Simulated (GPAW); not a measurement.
**Optical spectrum of TlCl, level by level**

Aim: to see which settings the spectrum of TlCl depends on, and what each costs. The cell comes from an older database entry, whose edges can differ from later determinations, mostly by under a per cent.

Calculated with GPAW 26.7.0; DFT, PBE, plane-wave PAW (GPAW data sets), scalar-relativistic, RPA, optical limit.

The database entry behind the starting cell differs from later determinations by our own check (0.1 to 0.3 % short, probably kX units), so it need not match the best structure at ambient conditions.

## (1) The starting structure

The structure is cubic, space group Pm-3m (No. 221). The conventional cell has a = 3.834 Å, b = 3.834 Å, c = 3.834 Å, α = 90.00°, β = 90.00°, γ = 90.00°. Tl has 8 Cl at 3.32 Å nearest. Nearest to Cl lie 8 Tl at 3.32 Å. Farther neighbours and most contacts between anions are not listed.

As a file:

```
Tl Cl
1.0
     3.83400    0.00000    0.00000
     0.00000    3.83400    0.00000
     0.00000    0.00000    3.83400
Tl Cl
1 1
Direct
  0.00000 0.00000 0.00000
  0.50000 0.50000 0.50000
```

## (2) Ground state

First the ground state: is it a metal or has it a gap?

This step: DFT, PBE, plane-wave PAW (GPAW data sets), scalar-relativistic, ground state (GPAW 26.7.0).

The input, gs.py:

```python
from ase import Atoms
from ase.dft.bandgap import bandgap
from gpaw import GPAW, PW, FermiDirac

atoms = Atoms(['Tl', 'Cl'],
              cell=[[3.834000000000, 0.000000000000, 0.000000000000],
                    [0.000000000000, 3.834000000000, 0.000000000000],
                    [0.000000000000, 0.000000000000, 3.834000000000]],
              scaled_positions=[[0.000000000000, 0.000000000000, 0.000000000000],
                                [0.500000000000, 0.500000000000, 0.500000000000]],
              pbc=[True, True, True])
atoms.calc = GPAW(mode=PW(500), xc='PBE', kpts={'size': (6, 6, 6), 'gamma': True},
                  occupations=FermiDirac(0.05), maxiter=150, txt='gs.txt')
print('energy (eV)', atoms.get_potential_energy())
print('Fermi level (eV)', atoms.calc.get_fermi_level())
print('valence electrons', atoms.calc.get_number_of_electrons())
print('gap (eV)', bandgap(atoms.calc, output=None)[0])
print('direct gap (eV)', bandgap(atoms.calc, direct=True, output=None)[0])
atoms.calc.write('gs.gpw')
```

Launch:

```bash
> OMP_NUM_THREADS=1 python gs.py
```

Numbers of over 12 decimals in the logs are rounded to 6 here.

The log of the run:

```text
__  _  _
 | _ |_)|_||  |
 |__||  | ||/\| - 26.7.0

Versions:
  Python: 3.12.14
  ASE:    3.29.0
  Numpy:  2.5.5
  Scipy:  1.18.1
  Libxc:  7.0.0

Input parameters:
  mode=PW(ecut=500.0),
  kpts=MonkhorstPack(size=(6, 6, 6), gamma=True),
  maxiter=150,
  occupations=Occupations(name='fermi-dirac', width=0.05, fixmagmom=False),
  xc=XC(name='PBE')

Diagonalizing LCAO Hamiltonian
Converting LCAO to pw mode
   .--------.
[...]
|          2 |        -6.652 |     2.000 |
|          3 |        -6.410 |     2.000 |
[...]
|         11 |        11.051 |     0.000 |
|         12 |        11.051 |     0.000 |

Gap: 2.026 eV
Transition (v -> c):
  (s=0, k=10, n=9, [0.50, 0.00, 0.00]) -> (s=0, k=10, n=10, [0.50, 0.00, 0.00])
No difference between direct/indirect transitions

--- standard output ---
energy (eV) -6.217389
Fermi level (eV) 4.281038
valence electrons 20.0
gap (eV) 2.025673
direct gap (eV) 2.025673
[key lines of the parts left out:]
Converged in 8 steps
Free energy:      -6.217389
dipole moment: (-15.885757, -15.885757, -15.885757)  # |e|*Ang
```

Run time: 4.7 s. Hardware: 1 thread of Arm Neoverse V2, shared host; peak memory 0.14 GiB.

Read-outs, printed or worked out from the files:

```
energy                 : -6.217 eV
Fermi energy           : 4.281 eV
gap on the k-mesh      : 2.026 eV
direct gap on the mesh : 2.026 eV
electrons              : 20
```

There is a gap, 2.03 eV on this mesh (points off the mesh can give less), so no carriers' term is needed.

## (3) Bands for the response

The response needs many more empty bands than the density does.

This step: DFT, PBE, plane-wave PAW (GPAW data sets), scalar-relativistic, bands at fixed density (GPAW 26.7.0).

The input, nscf.py:

```python
from ase.dft.bandgap import bandgap
from gpaw import GPAW, FermiDirac

calc = GPAW('gs.gpw').fixed_density(kpts={'size': (9, 9, 9), 'gamma': True}, nbands=45, convergence={'bands': 39},
                                    occupations=FermiDirac(0.001), txt='nscf.txt')
print('gap (eV)', bandgap(calc, output=None)[0])
print('direct gap (eV)', bandgap(calc, direct=True, output=None)[0])
print('top band over the Fermi level (eV)', min(calc.get_eigenvalues(kpt=k)[38] for k in range(len(calc.get_ibz_k_points()))) - calc.get_fermi_level())
calc.write('full.gpw', mode='all')
```

Launch:

```bash
> OMP_NUM_THREADS=1 python nscf.py
```

The log of the run:

```text
Diagonalizing LCAO Hamiltonian
Converting LCAO to pw mode
convergence criteria:
- Maximum integral of absolute [eigenst]ate change: 4e-08 eV^2 / valence electron
maximum number of iterations: 150

SCF iterations
|iter     |      energy | eigst |  dens |
|iter:   1||             | +3.63 |       |
|iter:   2||             | +2.27 |       |
|iter:   3||             | +1.31 |       |
[...]
|iter:  13||             | -6.66 |       |
|iter:  14||             | -7.15 |       |
|iter:  15||             | -7.59c|       |
SCF steps: 15
  __  _  _
 | _ |_)|_||  |
 |__||  | ||/\| - 26.7.0

Versions:
  Python: 3.12.14
  ASE:    3.29.0
  Numpy:  2.5.5
  Scipy:  1.18.1
  Libxc:  7.0.0

Input parameters:
  mode=PW(ecut=500.0),
  convergence={'bands': 39},
  gpts=array([20, 20, 20]),
  kpts=MonkhorstPack(size=(9, 9, 9), gamma=True),
  maxiter=150,
  nbands=45,
  occupations=Occupations(name='fermi-dirac', width=0.001, fixmagmom=False),
  parallel={},
  xc=XC(name='PBE')

--- standard output ---
gap (eV) 2.320636
direct gap (eV) 2.320636
top band over the Fermi level (eV) 30.169299
```

Elapsed: 36 s, on 1 thread; peak memory 0.19 GiB.

This step gave:

- gap on the k-mesh: 2.321 eV
- direct gap on the mesh: 2.321 eV

## (4) Dielectric function, RPA

Local fields let the induced charge screen the field inside the cell, which as a rule lowers ε, most along directions where the density is uneven.

This step: DFT, PBE, plane-wave PAW (GPAW data sets), scalar-relativistic, RPA, optical limit (GPAW 26.7.0).

The input, df.py:

```python
from gpaw.response.df import DielectricFunction

df = DielectricFunction('full.gpw', frequencies={'type': 'nonlinear', 'domega0': 0.03, 'omega2': 8},
                        ecut=60,
                        eta=0.1,
                        nbands=39,
                        txt='df.txt')
for direction in ['x']:
    df.get_dielectric_function(xc='RPA', direction=direction, filename=f'df_{direction}.csv')
```

Launch:

```bash
> OMP_NUM_THREADS=1 python df.py
```

The log of the run:

```text
Using integrator: PointIntegrator
NonLinearFrequencyDescriptor(from 0.000 to 50.231 eV, 466 points)
Nonperiodic BCs:  [False False False]
Using integrator: PointIntegrator
NonLinearFrequencyDescriptor(from 0.000 to 50.231 eV, 466 points)
Nonperiodic BCs:  [False False False]

Calculating chi0 body with:
    Ground state adapter containing:
    Number of spins: 1
    Number of kpoints: 729
    Number of irreducible kpoints: 35
    Number of completely occupied states: 10
    Number of partially occupied states: 10

    Linear response parametrization:
    q_c: [0.0, 0.0, 0.0]
[...]
Calculating chi0 optical extensions with:
    Ground state adapter containing:
    Number of spins: 1
    Number of kpoints: 729
    Number of irreducible kpoints: 35
    Number of completely occupied states: 10
    Number of partially occupied states: 10

    Linear response parametrization:
    Number of frequency points: 466
    Planewave cutoff: 60.0
    Number of bands: 39
    Number of planewaves: 57
    Broadening (eta): 0.1
Integrating chi0 head and wings.

Symmetries of q_c:
    Direct symmetries (Uq -> q): 48
    Indirect symmetries (TUq -> q): 0
In total 48 allowed symmetries.

35 groups of equivalent kpoints. 95.198903% reduction.

Integral kind: spectral function wings
```

Wall time 5.2 s (1 thread); peak memory 0.29 GiB.

Numbers from this step:

```
electronic dielectric constant ε∞, mean over x, y and z (by symmetry where fewer were run) : 4.972
main peak of Im epsilon, first axis                                                        : 5.351 eV
centre of weight of the strongest loss peak in the window                                  : 17.98 eV
```

Values under the direct gap are tails of Lorentzian lines. The Im ε, E ∥ x by photon energy; read off at these points:

| photon energy (eV) | Im ε, E ∥ x |
| --- | --- |
| 0.0 | 0 |
| 1.0 | 0.0365 |
| 2.0 | 0.174 |
| 3.0 | 1.06 |
| 4.0 | 4.68 |
| 4.4 | 5.62 |
| 5.0 | 9.77 |
| 5.4 | 10.5 |
| 6.0 | 5.84 |
| 7.0 | 3.19 |
| 7.8 | 3.19 |
| 8.0 | 2.72 |
| 9.0 | 0.996 |
| 10.0 | 1.67 |
| 11.0 | 1.73 |
| 12.0 | 0.813 |
| 13.0 | 1.08 |
| 14.0 | 1.12 |
| 15.0 | 1.12 |
| 16.0 | 0.867 |
| 17.0 | 1.35 |
| 18.0 | 0.492 |
| 19.0 | 0.514 |
| 20.0 | 0.478 |
| 21.0 | 0.504 |

## (5) ALDA kernel

ALDA on top of RPA lets exchange and correlation respond too.

This step: DFT, PBE, plane-wave PAW (GPAW data sets), scalar-relativistic, linear-response TDDFT with the ALDA kernel, optical limit (GPAW 26.7.0).

df.py: that of step 4 with these lines changed.

```diff
@@ -8,2 +8,2 @@
 for direction in ['x']:
-    df.get_dielectric_function(xc='RPA', direction=direction, filename=f'df_{direction}.csv')
+    df.get_dielectric_function(xc='ALDA', direction=direction, filename=f'df_{direction}.csv')
```

Launch:

```bash
> OMP_NUM_THREADS=1 python df.py
```

The log of the run:

```text
Using integrator: PointIntegrator
NonLinearFrequencyDescriptor(from 0.000 to 50.231 eV, 466 points)
Nonperiodic BCs:  [False False False]
Using integrator: PointIntegrator
NonLinearFrequencyDescriptor(from 0.000 to 50.231 eV, 466 points)
Nonperiodic BCs:  [False False False]

Calculating chi0 body with:
    Ground state adapter containing:
    Number of spins: 1
    Number of kpoints: 729
    Number of irreducible kpoints: 35
    Number of completely occupied states: 10
    Number of partially occupied states: 10

    Linear response parametrization:
    q_c: [0.0, 0.0, 0.0]
[...]
Calculating chi0 optical extensions with:
    Ground state adapter containing:
    Number of spins: 1
    Number of kpoints: 729
    Number of irreducible kpoints: 35
    Number of completely occupied states: 10
    Number of partially occupied states: 10

    Linear response parametrization:
    Number of frequency points: 466
    Planewave cutoff: 60.0
    Number of bands: 39
    Number of planewaves: 57
    Broadening (eta): 0.1
Integrating chi0 head and wings.

Symmetries of q_c:
    Direct symmetries (Uq -> q): 48
    Indirect symmetries (TUq -> q): 0
In total 48 allowed symmetries.

35 groups of equivalent kpoints. 95.198903% reduction.

Integral kind: spectral function wings
```

The job ended after 6.8 s (1 thread; peak memory 0.77 GiB).

Numbers from this step:

| Item | Value |
| --- | --- |
| electronic dielectric constant ε∞, mean over x, y and z (by symmetry where fewer were run) | 5.182 |
| main peak of Im epsilon, first axis | 5.340 eV |

The runs together. Table of Im ε by photon energy; read off at these points:

| photon energy (eV) | base run | ALDA kernel |
| --- | --- | --- |
| 0.0 | 0 | 0 |
| 1.0 | 0.0365 | 0.0384 |
| 2.0 | 0.174 | 0.182 |
| 3.0 | 1.06 | 1.11 |
| 4.0 | 4.68 | 5.06 |
| 4.4 | 5.62 | 5.98 |
| 5.0 | 9.77 | 10.6 |
| 5.3 | 10.4 | 10.9 |
| 5.4 | 10.5 | 10.7 |
| 6.0 | 5.84 | 5.97 |
| 7.0 | 3.19 | 3.28 |
| 7.8 | 3.19 | 3.39 |
| 8.0 | 2.72 | 2.86 |
| 9.0 | 0.996 | 1.02 |
| 10.0 | 1.67 | 2.21 |
| 11.0 | 1.73 | 1.65 |
| 12.0 | 0.813 | 0.768 |
| 13.0 | 1.08 | 1.19 |
| 14.0 | 1.12 | 1.17 |
| 15.0 | 1.12 | 1.18 |
| 16.0 | 0.867 | 0.934 |
| 17.0 | 1.35 | 1.38 |
| 18.0 | 0.492 | 0.518 |
| 19.0 | 0.514 | 0.560 |
| 20.0 | 0.478 | 0.526 |
| 21.0 | 0.504 | 0.499 |

ε∞ goes from 4.97 to 5.18 and the main peak goes from 5.35 to 5.34 eV, at about the same cost with the bands' step included (this step alone took 6.8 s, against 5.2 s).

## (6) What came out

```yaml
electronic_dielectric_constant_eps_infinity_mean_over_x_y_and_z_by_symmetry_where_fewer_were_run_rpa: 4.97
main_peak_of_im_epsilon_first_axis: 5.35 eV
centre_of_weight_of_the_strongest_loss_peak_in_the_window_first_axis: 18.0 eV
```

In words: ε∞ moves in “ALDA kernel” (+4 %). On the mesh the gap is 2.32 eV and the least direct gap 2.32 eV. In the base spectrum excitons and phonon-assisted transitions are missing; PBE gaps are as a rule too small, which pulls the onset down and ε∞ up, while the missing spin-orbit coupling works the other way with such heavy atoms. Spin-orbit coupling is left out although heavy atoms are present. The sum runs over mesh points, so small or evenly spaced maxima can still be ripples of the mesh.

[Machine, clock and banner lines and Python warnings are left out of the logs.]

[Logs are printed without paths, hosts, clocks, repeated set-up lines and the standing remarks that a program may print on its own settings, such as how far it seeks lower states.]

[Hosts, paths, dates, database ids (printed as entryN), source tags and the programs' standing remarks are cut or masked in the printed files.]
